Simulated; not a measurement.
## Optical response of CsSnI3

Aim: the dielectric function of CsSnI3, and the optical constants that follow from it. The cell comes from an older database entry, whose edges can differ from later determinations, mostly by under a per cent.

Main program and level: unnamed code; DFT, PBE, plane-wave PAW, default files, scalar-relativistic, independent-particle optical response without local fields.

The database entry behind the starting cell lists a temperature of 500 K, so it need not match the best structure at ambient conditions.

## Step 1: The structure

It takes space group Pm-3m (No. 221, cubic). The conventional cell has a = 6.206 Å, b = 6.206 Å, c = 6.206 Å, α = 90.00°, β = 90.00°, γ = 90.00°. Nearest to Cs lie 12 I at 4.39 Å. Nearest to I lie 2 Sn at 3.10 Å and 4 Cs at 4.39 Å. Nearest to Sn lie 6 I at 3.10 Å. Farther neighbours and most contacts between anions are not listed.

## Step 2: Ground state and bands

The self-consistent density comes first; it also tells whether there is a gap, which decides the occupations and the need for a Drude term.

This step: DFT, PBE, plane-wave PAW, default files, scalar-relativistic, ground state.

File input.yaml:

```yaml
crystal:
  lattice:
    - [6.2057, 0.0, 0.0]
    - [0.0, 6.2057, 0.0]
    - [0.0, 0.0, 6.2057]
  atoms:
    - { symbol: Cs, position: [0.0, 0.0, 0.0] }
    - { symbol: I, position: [0.5, 0.5, 0.0] }
    - { symbol: I, position: [0.5, 0.0, 0.5] }
    - { symbol: I, position: [0.0, 0.5, 0.5] }
    - { symbol: Sn, position: [0.5, 0.5, 0.5] }
kpoints:
  mp_grid: { grid: [4, 4, 4] }
  band_path:
    path:
      - [[0.0, 0.0, 0.0], [0.0, 0.5, 0.0], [0.5, 0.5, 0.0], [0.0, 0.0, 0.0], [0.5, 0.5, 0.5], [0.0, 0.5, 0.0]]
      - [[0.5, 0.5, 0.0], [0.5, 0.5, 0.5]]
    npoints: 10
scf:
  occupations: { method: fermi_dirac, width: 0.05 }
  n_extra_bands: 9
hamiltonian:
  xc: pbe
  pseudopotentials: { kind: paw }
output:
  forces: true
  stress: true
  populations: true
  write_bands: true
  write_density: true
  write_potential: true
  elf: true
  volumetric_format: npy
```

Command:

```sh
dft run input.yaml --threads 4 --pin off --max-ram 8192MiB --backend cpu --events-out ev --progress --plain --runs-dir out
```

Numbers of over 12 decimals in the logs are rounded to 6 here.

What it wrote:

```text
scf.n_extra_bands = 9 over 37 filled bands (N_el = 74.0): the run solves 46 bands
Engine: dft, x86_64-unknown-linux-gnu
Pseudopotentials: kind: paw
Pseudopotential: Cs, paw, valence charge 9, recommended cutoff 420 eV (normal), Cs.paw
Pseudopotential: I, paw, valence charge 17, recommended cutoff 420 eV (normal), I.paw
Pseudopotential: Sn, paw, valence charge 14, recommended cutoff 420 eV (normal), Sn.paw
Functional definition: PBE
  parameter kappa = 0.804
  parameter beta = 0.066725
  exchange = pbe_x(kappa = kappa, mu = beta*pi^2/3)
  correlation = pbe_c(beta = beta)
Crystal: 5 atoms, lattice volume = 238.986 Å³
Basis set: ecut = 420 eV, 4697 PW (Γ), exchange–correlation on 90×90×90 points (8 copies of the dense FFT grid, shifted against one another)
Bands: 46, of which v1, the nominal top of the filled ones, is band 37 counted from 1 (36 counted from 0)
Symmetry: 48 space group operations
Space group: Pm-3m (ITA 221), of the structure as read, at distance tolerance 6.2e-5 Å
k-points: 10 of 64
Non-local potential: Cs, projectors of the file, l = 0: 3, l = 1: 2, l = 2: 2, l = 3: 2
Non-local potential: I, projectors of the file, l = 0: 2, l = 1: 2, l = 2: 2, l = 3: 2
Non-local potential: Sn, projectors of the file, l = 0: 2, l = 1: 2, l = 2: 2, l = 3: 2
PAW form: soft (Blöchl's): semilocal exchange-correlation on the pseudo side does not see the compensation charge
PAW one-centre angular grid: Cs, 194 points (default); XC on 64 Gauss nodes
PAW one-centre angular grid: I, 590 points (default); XC on 64 Gauss nodes
PAW one-centre angular grid: Sn, 590 points (default); XC on 64 Gauss nodes
Initial density: superposition of atomic densities (neutral atoms: chi_scale 0, normalization atom), corrected by the library's trained network
Initial wavefunctions: pseudopotential atomic-orbital guess
Functional: x = pbe(κ = 0.804, μ = 0.219515), c = pbe(β = 0.066725)
SCF iter   1: F=—  HF=-34238.400354 eV  |F-HF|=—  |Δ(HF+E_count)|=         —  Δρ=8.75e-4  dr2=1.82e-3  ethr=1.77e-3  ⟨swp⟩=10.7  Hψ=2248  notcnv=0  defer=5
preconditioner: auto → Resta (q_TF=auto, 2.244 Å⁻¹)  ε∞=2.9  [insulator: Δε(μ)=0.313 eV  Ē_g=9.838 eV  σ=0.050 eV  W_gap=0.90  n_scr=32 (ndim 8)  ℏωp=13.6 eV  f_vac=0.147  D(μ)=0.09/eV (n_scr^D=0)  ε∞_Penn≈2.9]
SCF iter   2: F=—  HF=-34238.399578 eV  |F-HF|=—  |Δ(HF+E_count)|=   7.75e-4  Δρ=5.97e-4  dr2=7.73e-4  ethr=2.46e-6  ⟨swp⟩=3.0  Hψ=1081  notcnv=0  defer=15
SCF iter   3: F=—  HF=-34238.399715 eV  |F-HF|=—  |Δ(HF+E_count)|=   1.37e-4  Δρ=2.66e-4  dr2=1.94e-4  ethr=1.04e-6  ⟨swp⟩=3.0  Hψ=833  notcnv=0  defer=15
SCF iter   4: F=—  HF=-34238.399845 eV  |F-HF|=—  |Δ(HF+E_count)|=   1.30e-4  Δρ=8.36e-5  dr2=2.30e-5  ethr=2.63e-7  ⟨swp⟩=2.1  Hψ=630  notcnv=0  defer=15
SCF iter   5: F=—  HF=-34238.399834 eV  |F-HF|=—  |Δ(HF+E_count)|=   1.15e-5  Δρ=2.64e-5  dr2=1.78e-6  ethr=3.11e-8  ⟨swp⟩=2.1  Hψ=580  notcnv=0  defer=15
SCF iter   6: F=—  HF=-34238.399834 eV  |F-HF|=—  |Δ(HF+E_count)|=   1.99e-7  Δρ=9.19e-6  dr2=2.02e-7  ethr=2.41e-9  ⟨swp⟩=2.1  Hψ=652  notcnv=0  defer=15
SCF iter   7: F=-34238.399834 eV  HF=-34238.399834 eV  |F-HF|=5.44e-9  |Δ(HF+E_count)|=   1.19e-7  Δρ=1.74e-6  dr2=5.19e-9  ethr=1.35e-10  ⟨swp⟩=16.9  Hψ=3748  notcnv=0
SCF 1 converged in 7 iterations: F = -34238.399834 eV  dr2 = 5.19e-9
  greatest PAW one-centre occupation: 0.999 electrons in one spin orbital (limit 2), on the I atom at site 1 (counted from 0), in its partial waves of l = 2
NSCF: frozen V_eff on 62 k-points
SCF converged after 7 iterations
Free energy (F): -34238.399834 eV
Harris-Foulkes:  -34238.399834 eV  (|F-HF|=5.44e-9)
Internal energy: -34238.398825 eV  (E = F + TS)
E sigma→0 (E₀):  -34238.399329 eV
Entropy (-TS):   -0.001009 eV (-0.202 meV/atom)
Fermi energy:    5.438303 eV
--- Per-component energies (eV) ---
  E_band       = -1423.413783
  E_kinetic    = 892.940361
  E_local      = -8816.889018  (includes V_loc(G=0)·N_el)
  E_nonlocal   = -274.911629
  E_hartree    = 4501.653861
  E_xc         = -941.789408
  E_vxc        = -608.546841  (∫ρ·V_xc dr)
  E_paw        = -23647.840364  (= ΣΔE_a)
  E_vpaw       = -1619.308530  (= ΣTr[D̂ρ^β])
  E_aug_tail   = -0.000046  (compensation charges beyond the density's cutoff)
  E_ewald      = -5951.562581
  E_smearing   = -0.001009  (= −TS)
  E_closure    = -0.000000  (closes the sum)
  Σ components = -34238.399834   (vs F -34238.399834, Δ=0.00e0)
--- Forces (eV/Å), atoms counted from 1 ---
  atom   1  Cs    -0.00000000    -0.00000000    -0.00000000
  atom   2  I      0.00000000    -0.00000000     0.00000000
  atom   3  I      0.00000000    -0.00000000     0.00000000
  atom   4  I      0.00000000    -0.00000000    -0.00000000
  atom   5  Sn     0.00000000     0.00000000     0.00000000
  max |Σ_I F_I| component: 2.61e-28 eV/Å
--- Stress (GPa, compression-positive) ---
        0.803173       0.000000       0.000000
        0.000000       0.803173       0.000000
        0.000000       0.000000       0.803173
  P = ⅓ Tr σ = 0.8032 GPa (8.032 kbar)
--- Band table (eV; the first three rows and the last of 10) ---
  k-point 0: bands = [... 33 lower, 2.9635, 3.1233, 3.1233, 3.1233, 7.4867, 8.4124, 8.4124, 8.7453, ... 5 higher]
  k-point 1: bands = [... 33 lower, 2.8798, 3.0479, 3.0479, 3.1259, 8.0706, 8.1855, 8.7623, 8.9022, ... 5 higher]
  k-point 2: bands = [... 33 lower, 2.8015, 3.0006, 3.0006, 3.7310, 6.3908, 9.0308, 9.2236, 9.5000, ... 5 higher]
  k-point 9: bands = [... 33 lower, 3.5637, 3.5637, 3.5637, 5.3144, 5.6214, 5.6214, 5.6214, 8.2985, ... 5 higher]
--- Löwdin populations: 5 sites ---
  site symbol       q [e]
     0     Cs      8.2576
     1      I     17.3089
     2      I     17.3089
     3      I     17.3089
     4     Sn     13.6617
  spilling = 0.002082 (of n_electrons = 74.000000)
```

Run time: 4.8 s. Hardware: 4 threads of AMD EPYC 9R14 (Zen 4), shared host; peak memory 0.81 GiB.

This step gave:

* free energy: -34238.3998 eV
* Fermi energy: 5.438 eV
* gap by band count: 0.3070 eV
* electrons: 74
* symmetry operations: 48
* pressure: 0.8032 GPa
* volume: 239.0 Å³
* gap on the path: 0.3070 eV
* least direct gap on the path: 0.3070 eV

There is a gap, 0.31 eV on the path, so no carriers' term is needed. The cell is left with a pressure of 0.8 GPa, as it stands unrelaxed at this level.

Electronic bands along the path, in eV, zero at the Fermi level; v1 is the highest filled band, c1 the lowest empty one:

| point | v4 | v3 | v2 | v1 | c1 | c2 | c3 | c4 |
| --- | --- | --- | --- | --- | --- | --- | --- | --- |
| Γ | -2.48 | -2.31 | -2.31 | -2.31 | 2.05 | 2.97 | 2.97 | 3.31 |
| halfway | -2.56 | -2.39 | -2.39 | -2.31 | 2.63 | 2.75 | 3.32 | 3.46 |
| X | -2.64 | -2.44 | -2.44 | -1.71 | 0.95 | 3.59 | 3.79 | 4.06 |
| halfway | -2.61 | -2.50 | -2.17 | -1.53 | 0.81 | 2.49 | 3.89 | 3.89 |
| M | -2.79 | -2.67 | -1.89 | -0.91 | 0.63 | 0.63 | 3.84 | 4.07 |
| halfway | -2.53 | -2.47 | -2.24 | -2.19 | 2.50 | 2.68 | 3.08 | 3.60 |
| Γ | -2.48 | -2.31 | -2.31 | -2.31 | 2.05 | 2.97 | 2.97 | 3.31 |
| halfway | -2.34 | -2.20 | -2.20 | -2.20 | 2.35 | 2.35 | 2.60 | 3.26 |
| R | -1.88 | -1.88 | -1.88 | -0.12 | 0.18 | 0.18 | 0.18 | 2.86 |
| halfway | -2.31 | -2.21 | -2.10 | -1.44 | 0.64 | 2.22 | 2.44 | 3.49 |
| X | -2.64 | -2.44 | -2.44 | -1.71 | 0.95 | 3.59 | 3.79 | 4.06 |
| jump to M | -2.79 | -2.67 | -1.89 | -0.91 | 0.63 | 0.63 | 3.84 | 4.07 |
| halfway | -2.22 | -2.22 | -1.88 | -0.80 | 0.43 | 0.43 | 2.23 | 3.33 |
| R | -1.88 | -1.88 | -1.88 | -0.12 | 0.18 | 0.18 | 0.18 | 2.86 |

Valence density in the ac plane at fractional y = 0.500, with atoms of I and Sn within 0.2 Å of it. It is the smooth field of the valence electrons, not physical close to the nuclei.

Ten steps, logarithmic in the rise over the least value, from '_' (0 e/Å³) to '@' (17 e/Å³), each cell a mean:
```
________..::==##@@%%**--..________
__________..--==**++==::..________
__________..::------::..__________
____________....::::....__________
......______..........________....
----::..____..::----::..__....::--
**++--::....::==**++--::....::==**
@@##==::..::==##%%%%++--..::--++%%
@@%%==::..::==##@@%%**--..::--**@@
%%**--::....--**####==::....--==##
==--::......::--====::......::--==
::::..______....::::..______....::
....________..........__________..
____________..::::::::..__________
__________..::--====--::..________
________..::--**%%##++--..________
________..::==%%@@@@**--..________
```
Atoms in or near the plane, at fractional coordinates: I at (0.50, 0.00), I at (0.00, 0.50), Sn at (0.50, 0.50).

ELF in the ac plane at fractional y = 0.500, with atoms of I and Sn within 0.2 Å of it. It is the smooth field of the valence electrons, not physical close to the nuclei.

Values, 9 rows by 16 columns, each cell a mean:
```
0.02 0.01 0.07 0.38 0.71 0.73 0.60 0.38 0.34 0.49 0.67 0.76 0.58 0.19 0.03 0.01
0.39 0.26 0.09 0.07 0.26 0.51 0.61 0.61 0.61 0.61 0.58 0.40 0.14 0.06 0.16 0.34
0.76 0.73 0.59 0.26 0.10 0.16 0.27 0.33 0.34 0.31 0.22 0.11 0.14 0.43 0.69 0.75
0.44 0.56 0.66 0.58 0.28 0.29 0.33 0.22 0.18 0.28 0.33 0.26 0.41 0.66 0.62 0.49
0.32 0.36 0.60 0.62 0.35 0.32 0.26 0.03 0.01 0.12 0.34 0.30 0.49 0.64 0.52 0.24
0.58 0.64 0.69 0.52 0.23 0.26 0.33 0.29 0.27 0.32 0.31 0.22 0.34 0.65 0.67 0.60
0.74 0.67 0.44 0.15 0.08 0.18 0.32 0.39 0.41 0.37 0.26 0.11 0.09 0.28 0.58 0.72
0.22 0.12 0.04 0.12 0.41 0.64 0.66 0.61 0.59 0.63 0.67 0.56 0.25 0.05 0.07 0.18
0.01 0.01 0.10 0.47 0.76 0.73 0.56 0.30 0.35 0.41 0.66 0.78 0.66 0.26 0.03 0.01
```
Atoms in or near the plane, at fractional coordinates: I at (0.50, 0.00), I at (0.00, 0.50), Sn at (0.50, 0.50).

## Step 3: Spectrum

The spectrum is a sum over vertical transitions between filled and empty bands at the fixed density, so many empty bands are needed.

This step: DFT, PBE, plane-wave PAW, default files, scalar-relativistic, independent-particle optical response without local fields.

input.yaml, the sections that differ from step 2:

```yaml
kpoints:
  mp_grid: { grid: [4, 4, 4] }
scf:
  occupations: { method: fixed }
output:
  optics:
    e_range: [0, 20]
    de: 0.05
    sigma: 0.15
    nscf_kmesh: { grid: [4, 4, 4] }
    bands: { spectra_wanted_up_to: 20 }
# crystal, hamiltonian: as in step 2
```

What it wrote:

```text
[...]
Crystal: 5 atoms, lattice volume = 238.986 Å³
Basis set: ecut = 420 eV, 4697 PW (Γ)
Bands: 45, of which v1, the nominal top of the filled ones, is band 37 counted from 1 (36 counted from 0)
Symmetry: 48 space group operations
[...]
k-points: 10 of 64
[...]
SCF iter   1: F=—  HF=-34238.400327 eV  |F-HF|=—  |Δ(HF+E_count)|=         —  Δρ=8.94e-4  dr2=1.91e-3  ethr=1.77e-3  ⟨swp⟩=5.4  Hψ=1583  notcnv=0  defer=49
[...]
SCF iter   9: F=-34238.399599 eV  HF=-34238.399599 eV  |F-HF|=7.28e-12  |Δ(HF+E_count)|=  7.28e-11  Δρ=5.09e-8  dr2=3.86e-12  ethr=1.00e-12  ⟨swp⟩=14.1  Hψ=2604  notcnv=0
SCF 1 converged in 9 iterations: F = -34238.399599 eV  dr2 = 3.86e-12
[...]
NSCF: frozen V_eff on 10 k-points
output.optics: what the bands over the 137 summed would add to eps1, eps2 and the energy-loss function is held between a lower and an upper bound (7 Lanczos steps). eps1, eps2 and their loss function (loss_summed_bands) are given on every row as the summed bands alone make them. Along an axis, on a row where the two bounds hold the loss function to about 1 % of the greater of itself and 0.5 % of |1/eps|, its cell (loss_completed) is given, with the completed eps1 and eps2 that it is formed of (a cell that is left empty reads nan in the table and null in the record). The two bounds hold it so along every axis on all 401 rows up to 20.000 eV. [rest of the remark cut]
SCF converged after 9 iterations
Free energy (F): -34238.399599 eV
[...]
Internal energy: -34238.399599 eV  (E = F + TS)
E sigma→0 (E₀):  -34238.399599 eV
Fermi energy:    5.314252 eV
[...]
--- Band table (eV; the first three rows and the last of 10) ---
  k-point 0: bands = [... 33 lower, 2.9638, 3.1236, 3.1236, 3.1236, 7.4869, 8.4127, 8.4127, 8.7453, ... 4 higher]
  k-point 1: bands = [... 33 lower, 2.8802, 3.0482, 3.0482, 3.1261, 8.0708, 8.1853, 8.7625, 8.9025, ... 4 higher]
  k-point 2: bands = [... 33 lower, 2.8018, 3.0009, 3.0009, 3.7310, 6.3904, 9.0310, 9.2239, 9.5002, ... 4 higher]
  k-point 9: bands = [... 33 lower, 3.5640, 3.5640, 3.5640, 5.3143, 5.6210, 5.6210, 5.6210, 8.2987, ... 4 higher]
```

The job ended after 39 s (4 threads; peak memory 1.9 GiB; 2.5 min of CPU time).

This step gave:

```
electronic dielectric constant ε∞, mean over x, y and z (by symmetry where fewer were run)                                                          : 10.04
absorption onset, first axis (α over 10⁴ cm⁻¹, or the direct gap if that lies higher)                                                               : 0.4509 eV
main peak of Im epsilon, first axis                                                                                                                 : 2.487 eV
photocurrent from vertical transitions in a film 500 nm thick on a perfect mirror (two passes), AM1.5G, no front reflection, all carriers collected : 65.93 mA/cm²
least direct gap on the mesh                                                                                                                        : 0.3067 eV
bands summed                                                                                                                                        : 137
spectra valid up to                                                                                                                                 : 25.47 eV
program's estimate of the k-sum error in Im epsilon                                                                                                 : 0.16 %
electrons in the f-sum                                                                                                                              : 53.56
```

[end of part 1 of 2]

[Logs are printed without paths, hosts, clocks, repeated set-up lines and the standing remarks that a program may print on its own settings, such as how far it seeks lower states.]

[Hosts, paths, dates, database ids (printed as entryN), source tags and the programs' standing remarks are cut or masked in the printed files.]
